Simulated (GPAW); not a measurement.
Consider ZrO2 (Cubic zirconia, Fm-3m).

```
Zr O
1.0
     0.00000    2.53500    2.53500
     2.53500    0.00000    2.53500
     2.53500    2.53500    0.00000
Zr O
1 2
Direct
  0.00000 0.00000 0.00000
  0.75000 0.75000 0.75000
  0.25000 0.25000 0.25000
```

Absorber: atom 1, with 8 O at 2.20 Å (cubic, site symmetry m-3m). Method: GPAW, PBE, full core hole (charged cell), 18-atom cell with 6.2 Å between holes, 4×5×5 k points, dipole transitions, Gaussian full width 1.57 eV up to 4 eV, rising linearly to 3.5 eV at 25 eV.

The database entry behind the starting cell differs from later determinations by our own check (about 0.5 % short), so it need not match the best structure at ambient conditions.

Q: Predict the near-edge structure at the Zr L₃ edge.

Main maxima up to 30 eV above the zero (height): 0.2 eV (4.34), 2.6 eV (4.84) and 18.6 eV (0.58). At an L edge the dipole rule selects empty d (and weakly s) states on the absorber, and the strong line at the onset measures the empty part of its d band. 

The Zr L₃ spectrum (energy from the lowest empty level; intensity scaled to a mean of 1 over the first 20 eV):

```tsv
E (eV)	intensity
-2.00	0.02
-1.25	0.41
-0.50	2.46
0.25	4.32
1.00	2.86
1.75	3.31
2.50	4.78
3.25	4.13
4.00	1.95
4.75	0.58
5.50	0.46
6.25	0.42
7.00	0.28
7.75	0.16
8.50	0.14
9.25	0.16
10.00	0.17
10.75	0.18
11.50	0.18
12.25	0.20
13.00	0.20
13.75	0.18
14.50	0.17
15.25	0.20
16.00	0.28
16.75	0.38
17.50	0.49
18.25	0.57
19.00	0.57
19.75	0.51
20.50	0.42
21.25	0.35
22.00	0.31
22.75	0.30
23.50	0.33
24.25	0.38
25.00	0.42
25.75	0.43
26.50	0.42
27.25	0.40
28.00	0.39
28.75	0.41
29.50	0.45
30.25	0.51
31.00	0.56
31.75	0.59
```

Only the L₃ part is meant: spin–orbit coupling of the core level isn't computed and the L₂ copy isn't added. The script folds with a Gaussian, whereas the core hole's own line is a Lorentzian, so the onset is too steep and the first peak too high. The holes are only 6.2 Å apart, so the shape is probably not converged with cell size; no larger cell was run here. The structure is a published determination, not relaxed.

Wall times of the underlying runs (GPAW, PBE, ZrO2, cutoff 500 eV), all on 4 MPI ranks of Intel Xeon Platinum 8488C (Sapphire Rapids), shared host:

| run | atoms | k-mesh | spectrum's k-mesh | empty bands | core hole | wall time |
| --- | --- | --- | --- | --- | --- | --- |
| SCF | 3 | 8×8×8 | – | – | – | 6.7 s |
| core-level spectrum | 18 | 3×4×4 | 4×5×5 | 149 | FCH | 4.6 min |

[Banner, clock and machine lines of the logs are left out without a mark of their own.]

[Logs are printed without paths, hosts, clocks, repeated set-up lines and the standing remarks that a program may print on its own settings, such as how far it seeks lower states.]

[Hosts, paths, dates, database ids (printed as entryN), source tags and the programs' standing remarks are cut or masked in the printed files.]

[Lists of maxima count a maximum above −3 eV only where it reaches 4 % of the highest in the window and stands out from its surroundings by 2 % of it (1.5 % where it reaches 55 %); shoulders and weaker maxima are passed over, and of the rest the first, up to two pre-edge ones and the few strongest are named.]
